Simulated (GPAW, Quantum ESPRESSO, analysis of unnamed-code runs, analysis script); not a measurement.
Computed results, one entry a study.

## Where V_H puts its levels in MgH2 (P4_2/mnm) (GPAW)

The cell holds 71 atoms: 24 Mg and 47 H. Cell: a = 8.950 Å, b = 8.950 Å, c = 9.023 Å, α = 90.0°, β = 90.0°, γ = 90.0°. It derives from MgH2 (space group P4_2/mnm). Nearest the centre at fractional (0.402, 0.598, 0.500): Mg25 at 1.91 Å, Mg61 at 1.96 Å, Mg67 at 1.97 Å, H47 at 2.46 Å, H32 at 2.73 Å, H28 at 2.73 Å, H34 at 2.73 Å, H27 at 2.73 Å.

```yaml
method: GPAW plane-wave PAW DFT, PBEsol; relaxation of all atoms of a defect supercell (and 2 further levels or steps)
program: GPAW 26.7.0 and analysis script
settings_of_one_run: k points one point (1/4, 1/4, 1/4), mode pw, nbands 152, convergence density: 1e-05, forces: 0.001, cutoff 550 eV, ecut scale 550, cell from relaxed with Quantum ESPRESSO at this level in an earlier run
cost: 3 runs, 3.4 min in all on 8 MPI ranks of Arm Neoverse V2, shared host (the runs of this entry)
notes: What this leaves open: one k-point off the zone centre stands for the whole zone; periodic copies of the defect are only 9.0 Å apart; PBEsol makes the gap too small and tends to spread out bound carriers.
gap_of_the_host: 3.52 eV
level_plus_1_over_0: 2.44 eV above the valence top
level_0_minus_1: 2.88 eV above the valence top
formation_energy_at_charge_plus_1_fermi_level_at_the_valence_top_the_exchanged_atoms_from_their_elements: -1.09 eV
formation_energy_at_charge_0_fermi_level_at_the_valence_top_the_exchanged_atoms_from_their_elements: 1.36 eV
formation_energy_at_charge_minus_1_fermi_level_at_the_valence_top_the_exchanged_atoms_from_their_elements: 4.24 eV
```

With GPAW, V_H has (+1/0) at 2.44 and (0/−1) at 2.88 eV above the valence top, in a gap of 3.52 eV (charges −1 to +1 were run). The largest correction, 0.181 eV at charge −1, is 0.210 eV from the point charge and -0.028 eV from the shift.

[Logs are printed without paths, hosts, clocks, repeated set-up lines and the standing remarks that a program may print on its own settings, such as how far it seeks lower states.]

[Hosts, paths, dates, database ids (printed as entryN), source tags and the programs' standing remarks are cut or masked in the printed files.]

[This study's Quantum ESPRESSO runs used version 7.5.]
